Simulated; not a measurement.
# Grüneisen parameters and expansion of TaC (Fm-3m)

Wanted: mode Grüneisen parameters of TaC and a free-energy fit over volumes.

Method: DFT PBEsol, scalar-relativistic, plane waves, PAW.

The database entry behind the starting cell differs from later determinations by our own check (0.1 to 0.3 % short, probably kX units), so it need not match the best structure at ambient conditions.

## 1. Set-up

It takes space group Fm-3m (No. 225, cubic). The conventional cell has a = 4.446 Å, b = 4.446 Å, c = 4.446 Å, α = 90.00°, β = 90.00°, γ = 90.00°. Nearest to Ta lie 6 C at 2.22 Å. C has 6 Ta at 2.22 Å nearest. Farther neighbours are not listed.

## 2. Probe on a coarse mesh

Before spending time, one coarse run tells the gap and the pressure of the starting cell.

Contents of input.yaml:

```yaml
crystal:
  lattice:
    - [0.0, 2.223, 2.223]
    - [2.223, 0.0, 2.223]
    - [2.223, 2.223, 0.0]
  atoms:
    - { symbol: Ta, position: [0.0, 0.0, 0.0] }
    - { symbol: C, position: [0.5, 0.5, 0.5] }
kpoints:
  mp_grid: { grid: [8, 8, 8] }
hamiltonian:
  xc: pbesol
scf:
  occupations: { method: gaussian, width: 0.1 }
output:
  forces: true
  stress: true
  eigenvalues: true
```

On the command line:

```sh
$ dft run input.yaml --threads 4 --pin off --max-ram 8192MiB --backend cpu --events-out ev --progress --plain --runs-dir out
```

Numbers of over 12 decimals in the logs are rounded to 6 here.

Log:

```text
Engine: dft, aarch64-unknown-linux-gnu
Pseudopotentials: kind: paw
Pseudopotential: Ta, paw, valence charge 13, recommended cutoff 420 eV (normal), Ta.paw
Pseudopotential: C, paw, valence charge 4, recommended cutoff 420 eV (normal), C.paw
Functional definition: PBEsol
  exchange = pbesol_x
  correlation = pbesol_c
Crystal: 2 atoms, lattice volume = 21.971 Å³
Basis set: ecut = 420 eV, 411 PW (Γ), exchange–correlation on 48×48×48 points (8 copies of the dense FFT grid, shifted against one another)
Bands: 13, of which v1, the nominal top of the filled ones, is band 9 counted from 1 (8 counted from 0)
Symmetry: 48 space group operations
Space group: Fm-3m (ITA 225), of the structure as read, at distance tolerance 2.8e-5 Å
k-points: 29 of 512
Non-local potential: Ta, projectors of the file, l = 0: 3, l = 1: 2, l = 2: 2, l = 3: 1
Non-local potential: C, projectors of the file, l = 0: 2, l = 1: 2, l = 2: 1
PAW form: soft (Blöchl's): semilocal exchange-correlation on the pseudo side does not see the compensation charge
PAW frozen core: Ta, regenerated for the run's functional, and the local potential with it (the file was generated under x = pbe(κ = 0.804, μ = 0.219515), c = pbe(β = 0.066725))
PAW frozen core: C, regenerated for the run's functional, and the local potential with it (the file was generated under x = pbe(κ = 0.804, μ = 0.219515), c = pbe(β = 0.066725))
PAW one-centre angular grid: Ta, 590 points (default); XC on 64 Gauss nodes
PAW one-centre angular grid: C, 110 points (default); XC on 64 Gauss nodes
Initial density: superposition of atomic densities (neutral atoms: chi_scale 0, normalization atom), corrected by the library's trained network
Initial wavefunctions: pseudopotential atomic-orbital guess
Functional: x = pbesol(κ = 0.804, μ = 0.123457), c = pbesol(β = 0.046)
SCF iter   1: F=—  HF=-10054.545308 eV  |F-HF|=—  |Δ(HF+E_count)|=         —  Δρ=8.30e-3  dr2=1.79e-2  ethr=1.77e-3  ⟨swp⟩=5.4  Hψ=1974  notcnv=0
preconditioner: auto → none  [insulator: Δε(μ)=0.403 eV  Ē_g=10.347 eV  σ=0.100 eV  W_gap=0.83  n_scr=8 (ndim 8)  ℏωp=23.8 eV  f_vac=0.000  D(μ)=1.12/eV (n_scr^D=14)  ε∞_Penn≈6.3]
SCF iter   2: F=—  HF=-10054.541423 eV  |F-HF|=—  |Δ(HF+E_count)|=   3.89e-3  Δρ=2.92e-3  dr2=2.28e-3  ethr=1.05e-4  ⟨swp⟩=1.0  Hψ=610  notcnv=0
SCF iter   3: F=—  HF=-10054.540945 eV  |F-HF|=—  |Δ(HF+E_count)|=   4.78e-4  Δρ=4.22e-4  dr2=2.83e-5  ethr=1.34e-5  ⟨swp⟩=2.0  Hψ=453  notcnv=0
SCF iter   4: F=—  HF=-10054.540942 eV  |F-HF|=—  |Δ(HF+E_count)|=   3.81e-6  Δρ=6.15e-5  dr2=4.61e-7  ethr=1.66e-7  ⟨swp⟩=2.2  Hψ=476  notcnv=0
iter 5 did not close the SCF: its close was put off for the readings that it lacked (scf_convergence_deferred on its scf_iter line)
SCF iter   5: F=-10054.540942 eV  HF=-10054.540942 eV  |F-HF|=1.12e-9  |Δ(HF+E_count)|=   6.91e-8  Δρ=5.15e-6  dr2=2.96e-9  ethr=2.71e-9  ⟨swp⟩=2.3  Hψ=521  notcnv=0
SCF iter   6: F=-10054.540942 eV  HF=-10054.540942 eV  |F-HF|=1.16e-10  |Δ(HF+E_count)|=  5.57e-10  Δρ=7.62e-7  dr2=1.39e-10  ethr=1.74e-11  ⟨swp⟩=3.0  Hψ=1290  notcnv=0
SCF 1 converged in 6 iterations: F = -10054.540942 eV  dr2 = 1.39e-10
  greatest PAW one-centre occupation: 1.000 electrons in one spin orbital (limit 2), on the Ta atom at site 0 (counted from 0), in its partial waves of l = 0
SCF converged after 6 iterations
Free energy (F): -10054.540942 eV
Harris-Foulkes:  -10054.540942 eV  (|F-HF|=1.16e-10)
Internal energy: -10054.535690 eV  (E = F + TS)
E sigma→0 (E₀):  -10054.538316 eV
Entropy (-TS):   -0.005252 eV (-2.626 meV/atom)
Fermi energy:    20.199419 eV
--- Per-component energies (eV) ---
  E_band       = -64.166463
  E_kinetic    = 457.055612
  E_local      = -550.961996  (includes V_loc(G=0)·N_el)
  E_nonlocal   = 43.791653
  E_hartree    = 186.825522
  E_xc         = -266.403266
  E_vxc        = -265.380756  (∫ρ·V_xc dr)
  E_paw        = -8367.980070  (= ΣΔE_a)
  E_vpaw       = -122.322090  (= ΣTr[D̂ρ^β])
  E_aug_tail   = 0.000135  (compensation charges beyond the density's cutoff)
  E_ewald      = -1557.098026
  E_core_change = 0.234747  (= ΣΔE_core)
  E_smearing   = -0.005252  (= −TS)
  E_closure    = -0.000000  (closes the sum)
  Σ components = -10054.540942   (vs F -10054.540942, Δ=0.00e0)
--- Forces (eV/Å), atoms counted from 1 ---
  atom   1  Ta    -0.00000000     0.00000000    -0.00000000
  atom   2  C      0.00000000     0.00000000     0.00000000
  max |Σ_I F_I| component: 2.96e-30 eV/Å
--- Stress (GPa, compression-positive) ---
       -1.392695      -0.000000       0.000000
        0.000000      -1.392695      -0.000000
        0.000000      -0.000000      -1.392695
  P = ⅓ Tr σ = -1.3927 GPa (-13.927 kbar)
--- Band table (eV; the first three rows and the last of 29) ---
  k-point 0: bands = [... 5 lower, 18.6275, 18.6275, 18.6275, 19.5457, 19.5457, 19.5457, 20.6474, 20.6474]
  k-point 1: bands = [... 5 lower, 17.0120, 17.5264, 17.5264, 19.3061, 19.3061, 20.3085, 22.8599, 22.8599]
  k-point 2: bands = [... 5 lower, 14.7510, 15.8789, 15.8789, 20.4142, 20.4142, 21.0292, 25.8263, 25.8263]
  k-point 28: bands = [... 5 lower, 14.6840, 14.9823, 14.9823, 21.6253, 21.6253, 24.1505, 25.0001, 26.4825]
```

The job ended after 0.96 s (4 threads of Arm Neoverse V1, shared host; peak memory 0.27 GiB; 1.6 s of CPU time).

In the SCF lines HF is the Harris–Foulkes energy and dr2 the Hartree energy of the density residual, in eV; the loop may stop once dr2 is under the threshold and the program's other checks hold. Hψ counts applications of the Hamiltonian.

Numbers from this step:

```yaml
pressure: -1.393 GPa
volume_per_atom: 10.99 Å³
gap_on_the_k_mesh: 0 eV
```

The start is under -1.4 GPa at this level and looks like a metal on this mesh.

## 3. Finding the static equilibrium

The vibrations must be taken about the equilibrium of this functional, not about the starting cell, so the structure is relaxed.

input.yaml, the sections that differ from step 2:

```yaml
kpoints:
  mp_grid: { grid: [16, 16, 16] }
output:
  forces: true
  stress: true
  eigenvalues: true
  write_density: true
  write_potential: true
  elf: true
  volumetric_format: npy
relax:
  adjacent_minimum: "off"
  f_tol: 0.005
  max_steps: 80
  cell: { stress_tol: 0.05 }
# crystal, hamiltonian, scf: as in step 2
```

Log:

```text
[...]
Crystal: 2 atoms, lattice volume = 21.971 Å³
Basis set: ecut = 420 eV, 411 PW (Γ), exchange–correlation on 48×48×48 points (8 copies of the dense FFT grid, shifted against one another)
Bands: 13, of which v1, the nominal top of the filled ones, is band 9 counted from 1 (8 counted from 0)
Symmetry: 48 space group operations
[...]
k-points: 145 of 4096
[...]
SCF iter   1: F=—  HF=-10054.553148 eV  |F-HF|=—  |Δ(HF+E_count)|=         —  Δρ=8.57e-3  dr2=1.92e-2  ethr=1.77e-3  ⟨swp⟩=5.4  Hψ=9846  notcnv=0
[...]
SCF iter   6: F=-10054.548485 eV  HF=-10054.548485 eV  |F-HF|=2.27e-10  |Δ(HF+E_count)|=   1.24e-8  Δρ=2.38e-6  dr2=4.33e-10  ethr=2.56e-10  ⟨swp⟩=6.9  Hψ=10534  notcnv=0
SCF 1 converged in 6 iterations: F = -10054.548485 eV  dr2 = 4.33e-10
[...]
relax step   1: F+E_penalty+E_count = -10054.54848470 eV  Δ(F+E_penalty+E_count) = +0.000e0 eV  max|allowed force component| = 5.160e-30 eV/Å  Δτ_max = 0.0000 Å  P = -1.466 GPa  Ω = 21.971 Å³  (6 SCF iters, dr2 threshold 1.00e-7 eV, accepted)
Crystal: 2 atoms, lattice volume = 21.823 Å³
[...]
iter 1 solved again at ethr=2.71e-6 eV; its pass at ethr=3.10e-3 eV (dr2=4.61e-4 eV) is discarded
[...]
SCF iter   6: F=-10054.549049 eV  HF=-10054.549049 eV  |F-HF|=2.00e-11  |Δ(HF+E_count)|=  6.37e-11  Δρ=3.82e-7  dr2=2.75e-11  ethr=3.82e-12  ⟨swp⟩=4.5  Hψ=8723  notcnv=0
SCF 2 converged in 6 iterations: F = -10054.549049 eV  dr2 = 2.75e-11
relax step   2: F+E_penalty+E_count = -10054.54904927 eV  Δ(F+E_penalty+E_count) = -5.646e-4 eV  max|allowed force component| = 3.353e-30 eV/Å  Δτ_max = 0.0000 Å  P = +0.866 GPa  Ω = 21.823 Å³  energy of the carried Pulay correction = +2.820e-4 eV  (6 SCF iters, dr2 threshold 2.00e-7 eV, accepted)
Crystal: 2 atoms, lattice volume = 21.878 Å³
[...]
SCF iter   6: F=-10054.549091 eV  HF=-10054.549091 eV  |F-HF|=5.46e-12  |Δ(HF+E_count)|=  1.82e-12  Δρ=1.35e-7  dr2=3.43e-12  ethr=1.00e-12  ⟨swp⟩=4.5  Hψ=8099  notcnv=0
SCF 3 converged in 6 iterations: F = -10054.549091 eV  dr2 = 3.43e-12
relax step   3: F+E_penalty+E_count = -10054.54909119 eV  Δ(F+E_penalty+E_count) = -4.192e-5 eV  max|allowed force component| = 2.005e-30 eV/Å  Δτ_max = 0.0000 Å  P = -0.006 GPa  Ω = 21.878 Å³  energy of the carried Pulay correction = +1.775e-4 eV  (6 SCF iters, dr2 threshold 2.00e-7 eV, accepted)
[...]
SCF iter   8: F=-10054.548922 eV  HF=-10054.548922 eV  |F-HF|=5.46e-12  |Δ(HF+E_count)|=  3.64e-12  Δρ=7.06e-11  dr2=1.02e-18  ethr=1.00e-12  ⟨swp⟩=2.0  Hψ=4752  notcnv=0
SCF 4 converged in 8 iterations: F = -10054.548922 eV  dr2 = 1.02e-18
relax step   4: F+E_penalty+E_count = -10054.54892225 eV  Δ(F+E_penalty+E_count) = +1.689e-4 eV  max|allowed force component| = 1.249e-30 eV/Å  Δτ_max = 0.0000 Å  P = -0.016 GPa  Ω = 21.878 Å³  stress off target by 1.64e-2 GPa  SCF on the basis re-selected at this cell (its energy is not comparable with the rows above)  (8 SCF iters)
basis re-selected at this cell: Δ(F+E_penalty+E_count) = +1.689e-4 eV, ΔP = -0.011 GPa vs the last step (what re-selecting the basis moved, of the pressure what is left beyond the Pulay correction that the steps carried, after the strain that the cell walked since its last selection, with what the two solves' SCF thresholds leave and, on support functions, any second-order correction that the steps lacked; it is no m [...]
SCF converged after 8 iterations
Free energy (F): -10054.548922 eV
[...]
Internal energy: -10054.547322 eV  (E = F + TS)
E sigma→0 (E₀):  -10054.548122 eV
Entropy (-TS):   -0.001600 eV (-0.800 meV/atom)
Fermi energy:    20.057353 eV
[...]
--- Stress (GPa, compression-positive) ---
       -0.016423      -0.000000      -0.000000
       -0.000000      -0.016423      -0.000000
       -0.000000       0.000000      -0.016423
  P = ⅓ Tr σ = -0.0164 GPa (-0.164 kbar)
--- Band table (eV; the first three rows and the last of 145) ---
  k-point 0: bands = [... 5 lower, 18.7141, 18.7141, 18.7141, 19.6320, 19.6320, 19.6320, 20.7473, 20.7473]
  k-point 1: bands = [... 5 lower, 18.1234, 18.4744, 18.4744, 19.2369, 19.2369, 19.9857, 21.6037, 21.6037]
  k-point 2: bands = [... 5 lower, 17.0925, 17.6076, 17.6076, 19.3961, 19.3961, 20.4017, 22.9669, 22.9669]
  k-point 144: bands = [... 5 lower, 14.7569, 15.0623, 15.0623, 21.7258, 21.7258, 24.2742, 25.1300, 26.6246]
--- Relaxed structure (3 steps of the walk, 3 accepted, 1 SCFs on fresh bases) ---
  F+E_penalty+E_count = -10054.54892225 eV   max|allowed force component| = 1.249e-30 eV/Å   (the final SCF, on the basis selected at the relaxed cell)
  cell:  # Å, volume = 21.8778 Å³
    - [0, 2.219856, 2.219856]
    - [2.219856, 0, 2.219856]
    - [2.219856, 2.219856, 0]
  atoms:
    - { symbol: Ta, position: [0, 0, 0] }
    - { symbol: C, position: [0.5, 0.5, 0.5] }
```

Run time: 3.7 s. Hardware: 4 threads; peak memory 0.35 GiB; 13 s of CPU time.

Relaxation path:

```tsv
step	energy less that of the first step (eV)	largest force component (eV/Å)	pressure (GPa)	volume (Å³)
1	0.0000	0.0000	-1.47	21.97
2	-0.0006	0.0000	0.87	21.82
3	-0.0006	0.0000	-0.01	21.88
4*	-0.0004	0.0000	-0.02	21.88
```

Relaxation steps marked * repeat the geometry before them on a plane-wave basis chosen anew for their cell, so energy and pressure can jump there.

The run keeps the 48 symmetry operations that it works with, so distortions that break them were not tested.

```tsv
conventional cell, symmetrised	before	after	change
a (Å)	4.446	4.440	-0.1 %
b (Å)	4.446	4.440	-0.1 %
c (Å)	4.446	4.440	-0.1 %
volume (Å³/atom)	10.99	10.94	-0.4 %
```

Final coordinates:

```xyz
2
Lattice="0.0000 2.2199 2.2199 2.2199 0.0000 2.2199 2.2199 2.2199 0.0000" Properties=species:S:1:pos:R:3 pbc="T T T"
Ta    0.0000    0.0000    0.0000
C     2.2199    2.2199    2.2199
```

This step gave:

| Item | Value |
| --- | --- |
| pressure | -0.01642 GPa |
| volume per atom | 10.94 Å³ |

ELF in the ac plane of the conventional cell at fractional y = 0.000, with atoms of Ta and C within 0.2 Å of it. It is the smooth field of the valence electrons, not physical close to the nuclei.

Ten even steps from '_' (0.12) to '@' (0.76), each cell a mean:
```
--%%##::##@@==::##@@==--%%++
%%%%--..**@@@@@@@@%%--..**%%
==::__..==**######++--....--
------::....::::::..::----==
@@@@##--__--####++::..++%%@@
**%%@@--::%%%%**%%++::##@@##
__**@@--==%%--__**##::##@@::
::##@@==--%%++--%%##::##@@==
@@@@%%--..**%%%%%%--..**@@@@
####++--....--==::__..==**##
::::..::----==------::....::
##++::..++%%@@@@@@##--__--##
**%%++::##@@##**%%@@--::%%%%
__**##::##@@::__**@@--==%%--
```
Columns run along a (4.4 Å), rows up along c (4.4 Å), edges of the conventional cell, whose origin can differ from the input's. Atoms in or near the plane, at fractional coordinates: Ta at (0.00, 0.00), Ta at (0.50, 0.50), C at (0.50, 0.00), C at (0.00, 0.50).

Valence density in the ac plane of the conventional cell at fractional y = 0.000, with atoms of Ta and C within 0.2 Å of it. It is the smooth field of the valence electrons, not physical close to the nuclei.

Ten even steps from '0' (0.3 e/Å³) to '9' (4.4 e/Å³), each cell a mean:
```
99400233210279
85100122100037
21000001000002
00000001000000
11000145300001
32101599830012
33102898951123
32102799940023
21000378510012
10000022100000
10000000000000
53000011100014
98300123210159
89511233310289
```
Columns run along a (4.4 Å), rows up along c (4.4 Å), edges of the conventional cell, whose origin can differ from the input's. Atoms in or near the plane, at fractional coordinates: Ta at (0.00, 0.00), Ta at (0.50, 0.50), C at (0.50, 0.00), C at (0.00, 0.50).

Electrostatic potential energy in the ac plane of the conventional cell at fractional y = 0.000, with atoms of Ta and C within 0.2 Å of it. With pseudopotentials it is smooth inside the atoms' cores, unlike the true potential.

Values in eV, 14 rows by 14 columns, each cell a mean:
```
-61 -43 -14   7  14  -4 -41 -52 -23   9  13  -2 -28 -55
-32 -20  -3  12  17  12  -4  -9   5  16  16   6 -11 -28
 -4   1  10  17  19  17  14  13  15  18  18  14   6  -2
 12  14  17  18  17  12   7   5   9  15  18  18  16  13
  7  13  18  17  10  -3 -14 -17  -9   4  15  18  16   9
-32  -9  13  14   1 -20 -43 -49 -32  -9   9  15   5 -23
-63 -32   7  12  -4 -32 -61 -65 -49 -17   5  13  -9 -52
-52 -23   9  13  -2 -28 -55 -61 -43 -14   7  14  -4 -41
 -9   5  16  16   6 -11 -28 -32 -20  -3  12  17  12  -4
 13  15  18  18  14   6  -2  -4   1  10  17  19  17  14
  5   9  15  18  18  16  13  12  14  17  18  17  12   7
-17  -9   4  15  18  16   9   7  13  18  17  10  -3 -14
-49 -32  -9   9  15   5 -23 -32  -9  13  14   1 -20 -43
-65 -49 -17   5  13  -9 -52 -63 -32   7  12  -4 -32 -61
```
Columns run along a (4.4 Å; values clipped at the 3rd and 97th percentile), rows up along c (4.4 Å), edges of the conventional cell, whose origin can differ from the input's. Atoms in or near the plane, at fractional coordinates: Ta at (0.00, 0.00), Ta at (0.50, 0.50), C at (0.50, 0.00), C at (0.00, 0.50).

The relaxation ends with a pressure of -0.02 GPa.

## 4. Relaxing to small residual forces and stress

The thresholds are tightened for a last relaxation ahead of the phonons, and where mesh or smearing change with them the cell follows.

Contents of input.yaml:

```yaml
crystal:
  lattice:
    - [0.0, 2.2198558545, 2.2198558545]
    - [2.2198558545, 0.0, 2.2198558545]
    - [2.2198558545, 2.2198558545, 0.0]
  atoms:
    - { symbol: Ta, position: [0.0, 0.0, 0.0] }
    - { symbol: C, position: [0.5, 0.5, 0.5] }
kpoints:
  mp_grid: { grid: [16, 16, 16] }
hamiltonian:
  xc: pbesol
scf:
  occupations: { method: methfessel_paxton, width: 0.15 }
output:
  forces: true
  stress: true
  eigenvalues: true
relax:
  adjacent_minimum: "off"
  f_tol: 0.001
  max_steps: 60
  cell: { stress_tol: 0.01 }
```

Log:

```text
[...]
Crystal: 2 atoms, lattice volume = 21.878 Å³
Basis set: ecut = 420 eV, 411 PW (Γ), exchange–correlation on 48×48×48 points (8 copies of the dense FFT grid, shifted against one another)
Bands: 13, of which v1, the nominal top of the filled ones, is band 9 counted from 1 (8 counted from 0)
Symmetry: 48 space group operations
[...]
k-points: 145 of 4096
[...]
k-point 144: bands = [... 5 lower, 14.7583, 15.0638, 15.0638, 21.7275, 21.7275, 24.2756, 25.1318, 26.6266]
--- Relaxed structure (3 steps of the walk, 3 accepted, 1 SCFs on fresh bases) ---
[...]
cell:  # Å, volume = 21.8762 Å³
    - [0, 2.219801, 2.219801]
    - [2.219801, 0, 2.219801]
    - [2.219801, 2.219801, 0]
  atoms:
    - { symbol: Ta, position: [0, 0, 0] }
    - { symbol: C, position: [0.500000, 0.500000, 0.500000] }
[key lines of the parts left out:]
SCF converged after 4 iterations
Free energy (F): -10054.547846 eV
Fermi energy:    20.046359 eV
P = ⅓ Tr σ = 0.0004 GPa (0.004 kbar)
```

The job ended after 3.1 s (4 threads; peak memory 0.35 GiB; 11 s of CPU time).

Little changed from the start: no atom moved by 0.005 Å and no cell edge by 0.1 %.

Numbers from this step:

```
pressure : 3.71e-4 GPa
```

The residual pressure is 3.7e-4 GPa, small enough for phonons.

(Continued in part 2 of 3.)

[Logs are printed without paths, hosts, clocks, repeated set-up lines and the standing remarks that a program may print on its own settings, such as how far it seeks lower states.]

[Hosts, paths, dates, database ids (printed as entryN), source tags and the programs' standing remarks are cut or masked in the printed files.]

[A step with changed settings may run another functional than the one named; its input shows which.]

[Of the runs on displaced cells, only some may be shown.]
